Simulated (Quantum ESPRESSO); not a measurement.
# Magnetic state of RbFeF3 from several starts, part 2 of 2

Does RbFeF3 prefer parallel or opposed moments, or none?

Quantum ESPRESSO 7.5; PBEsol; plane waves with GBRV 1.5 PBEsol potentials, no spin-orbit coupling.

So far, absolute magnetization (μB): step 2 (start 1: ferro +) 4.02.

### Step 4. Run 3 (antiferro q=(0,0,1/2) +−)

The cell is doubled to 10 atoms to hold this order.

pw.in reads:

```
&CONTROL
  calculation = 'scf'
  prefix = 'pwscf'
  outdir = './tmp'
  pseudo_dir = './pseudo'
  disk_io = 'nowf'
/
&SYSTEM
  ibrav = 0
  nat = 10
  ntyp = 4
  ecutwfc = 40
  ecutrho = 280
  nbnd = 60
  occupations = 'smearing'
  smearing = 'fd'
  degauss = 0.00367493
  nspin = 2
  starting_magnetization(1) = 0
  starting_magnetization(2) = 0.25
  starting_magnetization(3) = -0.25
  starting_magnetization(4) = 0
/
&ELECTRONS
  conv_thr = 2d-08
  electron_maxstep = 150
  mixing_beta = 0.3
/
ATOMIC_SPECIES
Rb     85.4678 rb_pbesol_v1.uspp.F.UPF
Fe1    55.8450 fe_pbesol_v1.5.uspp.F.UPF
Fe2    55.8450 fe_pbesol_v1.5.uspp.F.UPF
F      18.9984 f_pbesol_v1.4.uspp.F.UPF
CELL_PARAMETERS angstrom
   4.2206950000    0.0000000000    0.0000000000
   0.0000000000    4.2206950000    0.0000000000
   0.0000000000    0.0000000000    8.4413900000
ATOMIC_POSITIONS crystal
Rb      0.0000000000    0.0000000000    0.0000000000
Rb      0.0000000000    0.0000000000    0.5000000000
Fe1     0.5000000000    0.5000000000    0.2500000000
Fe2     0.5000000000    0.5000000000    0.7500000000
F       0.0000000000    0.5000000000    0.2500000000
F       0.0000000000    0.5000000000    0.7500000000
F       0.5000000000    0.0000000000    0.2500000000
F       0.5000000000    0.0000000000    0.7500000000
F       0.5000000000    0.5000000000    0.0000000000
F       0.5000000000    0.5000000000    0.5000000000
K_POINTS automatic
6 6 3 0 0 0
```

Started as:

```sh
OMP_NUM_THREADS=1 mpirun -n 4 pw.x -nk 4 -in pw.in > pw.out
```

The program printed:

```text
     [... lines left out ...]
Program PWSCF v.7.5 starts
     [... lines left out ...]
     number of atoms/cell      =           10
     [... lines left out ...]
     number of electrons       =        92.00
     number of Kohn-Sham states=           60
     kinetic-energy cutoff     =      40.0000  Ry
     charge density cutoff     =     280.0000  Ry
     scf convergence threshold =      2.0E-08
     [... lines left out ...]
     16 Sym. Ops., with inversion, found ( 8 have fractional translation)
     [... lines left out ...]
     number of k points=    20  Fermi-Dirac smearing, width (Ry)=  0.0037
     [... lines left out ...]
     iteration # 12     ecut=    40.00 Ry     beta= 0.30
     [... lines left out ...]
     Magnetic moment per site  (integrated on atomic sphere of radius R)
     atom   1 (R=0.292)  charge=  7.3323  magn=  0.0000
     atom   2 (R=0.292)  charge=  7.3323  magn=  0.0000
     atom   3 (R=0.206)  charge= 13.4212  magn=  3.4229
     atom   4 (R=0.206)  charge= 13.4213  magn= -3.4228
     atom   5 (R=0.206)  charge=  6.6730  magn=  0.0852
     atom   6 (R=0.206)  charge=  6.6730  magn= -0.0852
     atom   7 (R=0.206)  charge=  6.6730  magn=  0.0852
     atom   8 (R=0.206)  charge=  6.6730  magn= -0.0852
     atom   9 (R=0.206)  charge=  6.6752  magn=  0.0000
     atom  10 (R=0.206)  charge=  6.6752  magn=  0.0000
     [... lines left out ...]
     the Fermi energy is     7.9020 ev
!    total energy              =    -898.42478255 Ry
     estimated scf accuracy    <       0.00000002 Ry
     smearing contrib. (-TS)   =      -0.00697456 Ry
     [... lines left out ...]
     total magnetization       =     0.00 Bohr mag/cell
     absolute magnetization    =     7.85 Bohr mag/cell
     convergence has been achieved in  12 iterations
```

Wall time 52 s (4 MPI ranks of Intel Xeon Platinum 8488C (Sapphire Rapids), shared host); peak memory 0.84 GiB.

Spin moment in the atom's sphere by atom:

| atom | spin moment in the atom's sphere (μB) |
| --- | --- |
| Rb1 | 0.00 |
| Rb2 | 0.00 |
| Fe3 | 3.42 |
| Fe4 | -3.42 |
| F5 | 0.09 |
| F6 | -0.09 |
| F7 | 0.09 |
| F8 | -0.09 |
| F9 | 0.00 |
| F10 | 0.00 |

This step gave:

- smearing term TS: 0.09489 eV
- magnetization: 0 μB
- absolute magnetization: 7.853 μB
- final state: antiferromagnetic

### Step 5. Start 4: no spin polarisation

pw.in reads:

```
&CONTROL
  calculation = 'scf'
  prefix = 'pwscf'
  outdir = './tmp'
  pseudo_dir = './pseudo'
  disk_io = 'nowf'
/
&SYSTEM
  ibrav = 0
  nat = 5
  ntyp = 3
  ecutwfc = 40
  ecutrho = 280
  nbnd = 32
  occupations = 'smearing'
  smearing = 'fd'
  degauss = 0.00367493
/
&ELECTRONS
  conv_thr = 1d-08
  electron_maxstep = 150
  mixing_beta = 0.3
/
ATOMIC_SPECIES
Rb     85.4678 rb_pbesol_v1.uspp.F.UPF
Fe     55.8450 fe_pbesol_v1.5.uspp.F.UPF
F      18.9984 f_pbesol_v1.4.uspp.F.UPF
CELL_PARAMETERS angstrom
   4.2206950000    0.0000000000    0.0000000000
   0.0000000000    4.2206950000    0.0000000000
   0.0000000000    0.0000000000    4.2206950000
ATOMIC_POSITIONS crystal
Rb      0.0000000000    0.0000000000    0.0000000000
Fe      0.5000000000    0.5000000000    0.5000000000
F       0.0000000000    0.5000000000    0.5000000000
F       0.5000000000    0.0000000000    0.5000000000
F       0.5000000000    0.5000000000    0.0000000000
K_POINTS automatic
6 6 6 0 0 0
```

The program printed:

```text
     [... lines left out ...]
Program PWSCF v.7.5 starts
     [... lines left out ...]
     number of atoms/cell      =            5
     [... lines left out ...]
     number of electrons       =        46.00
     number of Kohn-Sham states=           32
     kinetic-energy cutoff     =      40.0000  Ry
     charge density cutoff     =     280.0000  Ry
     scf convergence threshold =      1.0E-08
     [... lines left out ...]
     48 Sym. Ops., with inversion, found
     [... lines left out ...]
     number of k points=    20  Fermi-Dirac smearing, width (Ry)=  0.0037
     [... lines left out ...]
     iteration # 11     ecut=    40.00 Ry     beta= 0.30
     [... lines left out ...]
     the Fermi energy is     6.7502 ev
!    total energy              =    -449.06538489 Ry
     estimated scf accuracy    <          2.1E-09 Ry
     smearing contrib. (-TS)   =      -0.00597444 Ry
     [... lines left out ...]
     convergence has been achieved in  11 iterations
```

It took 7.1 s on 4 MPI ranks; peak memory 0.42 GiB; 27 s of CPU time.

This step gave:

```yaml
smearing_term_ts: 0.08129 eV
final_state: non-magnetic (no spin polarisation)
```

### Step 6. The states side by side

An order is kept where moments of 0.15 μB or more survive with the typed signs; meshes match where a doubled cell samples the same k points as the first cell.

Orders:

| start | final state | typed order kept | energy over the lowest (meV a seeded atom) | largest site moment (μB) | net moment (μB a cell of the first run) | mesh matched | CPU time (s) |
| --- | --- | --- | --- | --- | --- | --- | --- |
| ferro + | ferromagnetic | yes | 0 | 3.448 | 4 | yes | 48.48 |
| antiferro q=(1/2,1/2,1/2) +- | antiferromagnetic | yes | 35.12 | 3.375 | 0 | yes | 184.2 |
| antiferro q=(0,0,1/2) +- | antiferromagnetic | yes | 2.517 | 3.423 | 0 | yes | 208.6 |
| no spin polarisation | non-magnetic | - | 2003 | 0 | 0 | yes | 27.43 |

### Step 7. Energy mapping

E = −Σ J e·e over ordered pairs of unit vectors, so each pair counts twice. As many shells are taken as there are differences of energy, so the couplings are solved for and no residual tests the model; further shells are folded in, and shells whose pairs keep their relative signs in all orders cancel and are not probed. Couplings from the energies:

| pair | distance (Å) | neighbours an atom | J (meV) |
| --- | --- | --- | --- |
| Fe-Fe | 4.221 | 6 | 2.927 |
| Fe-Fe | 5.969 | 12 | -0.5743 |

### Step 8. The lowest state again, with its states saved

pw.in, as its differences from that of step 5:

```diff
@@ -5,3 +5,3 @@
   pseudo_dir = './pseudo'
-  disk_io = 'nowf'
+  disk_io = 'low'
 /
@@ -9,2 +9,3 @@
   ibrav = 0
+  celldm(1) = 8
   nat = 5
@@ -13,3 +14,3 @@
   ecutrho = 280
-  nbnd = 32
+  nbnd = 38
   occupations = 'smearing'
@@ -17,2 +18,6 @@
   degauss = 0.00367493
+  nspin = 2
+  starting_magnetization(1) = 0
+  starting_magnetization(2) = 0.25
+  starting_magnetization(3) = 0
 /
@@ -27,6 +32,6 @@
 F      18.9984 f_pbesol_v1.4.uspp.F.UPF
-CELL_PARAMETERS angstrom
-   4.2206950000    0.0000000000    0.0000000000
-   0.0000000000    4.2206950000    0.0000000000
-   0.0000000000    0.0000000000    4.2206950000
+CELL_PARAMETERS alat
+   0.9969947006972    0.0000000000000    0.0000000000000
+   0.0000000000000    0.9969947006972    0.0000000000000
+   0.0000000000000    0.0000000000000    0.9969947006972
 ATOMIC_POSITIONS crystal
```

The program printed:

```text
     [... lines left out ...]
Program PWSCF v.7.5 starts
     [... lines left out ...]
     number of atoms/cell      =            5
     [... lines left out ...]
     number of electrons       =        46.00
     number of Kohn-Sham states=           38
     kinetic-energy cutoff     =      40.0000  Ry
     charge density cutoff     =     280.0000  Ry
     scf convergence threshold =      1.0E-08
     [... lines left out ...]
     48 Sym. Ops., with inversion, found
     [... lines left out ...]
     number of k points=    20  Fermi-Dirac smearing, width (Ry)=  0.0037
     [... lines left out ...]
     iteration # 10     ecut=    40.00 Ry     beta= 0.30
     [... lines left out ...]
     Magnetic moment per site  (integrated on atomic sphere of radius R)
     atom   1 (R=0.291)  charge=  7.3323  magn= -0.0015
     atom   2 (R=0.206)  charge= 13.4183  magn=  3.4483
     atom   3 (R=0.206)  charge=  6.6740  magn=  0.0858
     atom   4 (R=0.206)  charge=  6.6740  magn=  0.0858
     atom   5 (R=0.206)  charge=  6.6740  magn=  0.0858
     [... lines left out ...]
     the Fermi energy is     7.8923 ev
!    total energy              =    -449.21257630 Ry
     estimated scf accuracy    <          2.0E-09 Ry
     smearing contrib. (-TS)   =      -0.00279235 Ry
     [... lines left out ...]
     total magnetization       =     4.00 Bohr mag/cell
     absolute magnetization    =     4.02 Bohr mag/cell
     convergence has been achieved in  10 iterations
```

It took 13 s on 4 MPI ranks; peak memory 0.49 GiB; 51 s of CPU time.

Read from the output:

```yaml
smearing_term_ts: 0.03799 eV
magnetization: 4 μB
absolute_magnetization: 4.022 μB
final_state: ferromagnetic
largest_moment: 3.448 μB
```

### Step 9. Löwdin moments

projwfc.x projects the saved states on orthogonalised atomic orbitals of the pseudopotential files.

The program printed:

```text
[banner, memory and clock lines left out]
Program PROJWFC v.7.5 starts

     [... lines left out ...]
     IMPORTANT: XC functional enforced from input :
     Exchange-correlation= PBESOL
                           (   1   4  10   8   0   0   0)
     Any further DFT definition will be discarded
     Please, verify this is what you really want

     G-vector sticks info

     Check: negative core charge=   -0.000019

     negative rho (up, down):  3.498E-02 3.498E-02

     Gaussian broadening (read from input): ngauss,degauss=   0    0.010000

     Calling projwave ....

  Problem Sizes
  natomwfc =           35
  nbnd     =           38
  nkstot   =           40
  npwx     =         2192
  nkb      =           60

     Atomic states used for projection
     (read from pseudopotential files):

     state #   1: atom   1 (Rb ), wfc  1 (l=0 m= 1)
     state #   2: atom   1 (Rb ), wfc  2 (l=1 m= 1)
     state #   3: atom   1 (Rb ), wfc  2 (l=1 m= 2)
     state #   4: atom   1 (Rb ), wfc  2 (l=1 m= 3)
     state #   5: atom   1 (Rb ), wfc  3 (l=0 m= 1)
     state #   6: atom   1 (Rb ), wfc  4 (l=2 m= 1)
     state #   7: atom   1 (Rb ), wfc  4 (l=2 m= 2)
     state #   8: atom   1 (Rb ), wfc  4 (l=2 m= 3)
     state #   9: atom   1 (Rb ), wfc  4 (l=2 m= 4)
     state #  10: atom   1 (Rb ), wfc  4 (l=2 m= 5)
     state #  11: atom   2 (Fe ), wfc  1 (l=0 m= 1)
     state #  12: atom   2 (Fe ), wfc  2 (l=1 m= 1)
     state #  13: atom   2 (Fe ), wfc  2 (l=1 m= 2)
     state #  14: atom   2 (Fe ), wfc  2 (l=1 m= 3)
     state #  15: atom   2 (Fe ), wfc  3 (l=2 m= 1)
     state #  16: atom   2 (Fe ), wfc  3 (l=2 m= 2)
     state #  17: atom   2 (Fe ), wfc  3 (l=2 m= 3)
     state #  18: atom   2 (Fe ), wfc  3 (l=2 m= 4)
     state #  19: atom   2 (Fe ), wfc  3 (l=2 m= 5)
     state #  20: atom   2 (Fe ), wfc  4 (l=0 m= 1)
     state #  21: atom   2 (Fe ), wfc  5 (l=1 m= 1)
     state #  22: atom   2 (Fe ), wfc  5 (l=1 m= 2)
     state #  23: atom   2 (Fe ), wfc  5 (l=1 m= 3)
     state #  24: atom   3 (F  ), wfc  1 (l=0 m= 1)
     state #  25: atom   3 (F  ), wfc  2 (l=1 m= 1)
     state #  26: atom   3 (F  ), wfc  2 (l=1 m= 2)
     state #  27: atom   3 (F  ), wfc  2 (l=1 m= 3)
     state #  28: atom   4 (F  ), wfc  1 (l=0 m= 1)
     state #  29: atom   4 (F  ), wfc  2 (l=1 m= 1)
     state #  30: atom   4 (F  ), wfc  2 (l=1 m= 2)
     state #  31: atom   4 (F  ), wfc  2 (l=1 m= 3)
     state #  32: atom   5 (F  ), wfc  1 (l=0 m= 1)
     state #  33: atom   5 (F  ), wfc  2 (l=1 m= 1)
     state #  34: atom   5 (F  ), wfc  2 (l=1 m= 2)
     state #  35: atom   5 (F  ), wfc  2 (l=1 m= 3)

 [... projections of the bands left out ...]

Lowdin Charges:

     Atom #   1: total charge =   8.7562, s =  2.0673, p =  5.9018, d =  0.7871,
                 spin up      =   4.3756, s =  1.0329,
                 spin up      =   4.3756, p =  2.9512, pz=  0.9837, px=  0.9837, py=  0.9837,
                 spin up      =   4.3756, d =  0.3916, dz2=  0.0807, dxz=  0.0768, dyz=  0.0768, dx2-y2=  0.0807, dxy=  0.0768,
                 spin down    =   4.3806, s =  1.0344,
                 spin down    =   4.3806, p =  2.9506, pz=  0.9835, px=  0.9835, py=  0.9835,
                 spin down    =   4.3806, d =  0.3955, dz2=  0.0819, dxz=  0.0772, dyz=  0.0772, dx2-y2=  0.0819, dxy=  0.0772,
                 polarization =  -0.0049, s = -0.0015, p =  0.0005, d = -0.0039,
     Atom #   2: total charge =  15.2266, s =  2.2480, p =  6.8004, d =  6.1782,
                 spin up      =   9.5039, s =  1.1372,
                 spin up      =   9.5039, p =  3.4123, pz=  1.1374, px=  1.1374, py=  1.1374,
                 spin up      =   9.5039, d =  4.9544, dz2=  0.9923, dxz=  0.9899, dyz=  0.9899, dx2-y2=  0.9923, dxy=  0.9899,
                 spin down    =   5.7227, s =  1.1108,
                 spin down    =   5.7227, p =  3.3881, pz=  1.1294, px=  1.1294, py=  1.1294,
                 spin down    =   5.7227, d =  1.2238, dz2=  0.0865, dxz=  0.3503, dyz=  0.3503, dx2-y2=  0.0865, dxy=  0.3503,
                 polarization =   3.7813, s =  0.0265, p =  0.0243, d =  3.7306,
     Atom #   3: total charge =   7.3037, s =  1.7952, p =  5.5085, d =  0.0000,
                 spin up      =   3.6907, s =  0.9014,
                 spin up      =   3.6907, p =  2.7893, pz=  0.9544, px=  0.8805, py=  0.9544,
                 spin up      =   3.6907, d =  0.0000, dz2=  0.0000, dxz=  0.0000, dyz=  0.0000, dx2-y2=  0.0000, dxy=  0.0000,
                 spin down    =   3.6130, s =  0.8938,
                 spin down    =   3.6130, p =  2.7192, pz=  0.9376, px=  0.8440, py=  0.9376,
                 spin down    =   3.6130, d =  0.0000, dz2=  0.0000, dxz=  0.0000, dyz=  0.0000, dx2-y2=  0.0000, dxy=  0.0000,
                 polarization =   0.0777, s =  0.0076, p =  0.0701, d =  0.0000,
     Atom #   4: total charge =   7.3037, s =  1.7952, p =  5.5085, d =  0.0000,
                 spin up      =   3.6907, s =  0.9014,
                 spin up      =   3.6907, p =  2.7893, pz=  0.9544, px=  0.9544, py=  0.8805,
                 spin up      =   3.6907, d =  0.0000, dz2=  0.0000, dxz=  0.0000, dyz=  0.0000, dx2-y2=  0.0000, dxy=  0.0000,
                 spin down    =   3.6130, s =  0.8938,
                 spin down    =   3.6130, p =  2.7192, pz=  0.9376, px=  0.9376, py=  0.8440,
                 spin down    =   3.6130, d =  0.0000, dz2=  0.0000, dxz=  0.0000, dyz=  0.0000, dx2-y2=  0.0000, dxy=  0.0000,
                 polarization =   0.0777, s =  0.0076, p =  0.0701, d =  0.0000,
     Atom #   5: total charge =   7.3037, s =  1.7952, p =  5.5085, d =  0.0000,
                 spin up      =   3.6907, s =  0.9014,
                 spin up      =   3.6907, p =  2.7893, pz=  0.8805, px=  0.9544, py=  0.9544,
                 spin up      =   3.6907, d =  0.0000, dz2=  0.0000, dxz=  0.0000, dyz=  0.0000, dx2-y2=  0.0000, dxy=  0.0000,
                 spin down    =   3.6130, s =  0.8938,
                 spin down    =   3.6130, p =  2.7192, pz=  0.8440, px=  0.9376, py=  0.9376,
                 spin down    =   3.6130, d =  0.0000, dz2=  0.0000, dxz=  0.0000, dyz=  0.0000, dx2-y2=  0.0000, dxy=  0.0000,
                 polarization =   0.0777, s =  0.0076, p =  0.0701, d =  0.0000,
     Spilling Parameter:   0.0023
```

It took 1.7 s on 4 MPI ranks; peak memory 0.08 GiB; 5.8 s of CPU time.

| atom | moment in the sphere (μB) | Löwdin moment (μB) | Löwdin charge (e) |
| --- | --- | --- | --- |
| Rb1 | -0.002 | -0.005 | 8.756 |
| Fe2 | 3.448 | 3.781 | 15.227 |
| F3 | 0.086 | 0.078 | 7.304 |
| F4 | 0.086 | 0.078 | 7.304 |
| F5 | 0.086 | 0.078 | 7.304 |

### Step 10. Summary of results

```json
{"lowest state found": "ferromagnetic (from ferro +)", "largest site moment": "3.45 μB", "next state with moments": "antiferromagnetic, 2.52 meV a seeded atom higher", "state without moments": "2003 meV a seeded atom higher", "J of the weightiest shell (Fe-Fe, 4.22 Å; E = −Σ J e·e, ordered pairs)": "2.93 meV"}
```

In words: The two lowest states lie so close that the mesh, the smearing, the functional or spin–orbit coupling could swap them. Forming the moments gains more than four times the spread of the orders, as local moments do. The smearing terms TS of the orders run from 38 to 95 meV a seeded atom, so the differences would change at a smaller width: an order with a larger TS is lowered more by the smearing. The largest moment changes by 2.1 % between the kept orders, as for well localised moments. The largest moment reads 3.45 μB in the sphere and 3.78 μB by Löwdin projection; a site moment hangs on how space is shared out. This is the lowest of 4 collinear or spinless starts, no proof of the ground state. No Hubbard term acts here. In such compounds local and semilocal functionals without one often delocalise the d electrons, and can shrink or lose moments and miss the size, sign and order of the couplings. The smearing term is large for its width, so states at the Fermi level are partly filled: at this level the cell is a metal or has a gap of a few widths at most.

[Logs and program files are shortened in this print: banners, set-up blocks, solver, clock and traceback lines can be left out without a mark of their own.]

[Logs are printed without paths, hosts, clocks, repeated set-up lines and the standing remarks that a program may print on its own settings, such as how far it seeks lower states.]

[Hosts, paths, dates, database ids (printed as entryN), source tags and the programs' standing remarks are cut or masked in the printed files.]

[Where a cell is said to come from a database of computed structures, the database is the Materials Project.]
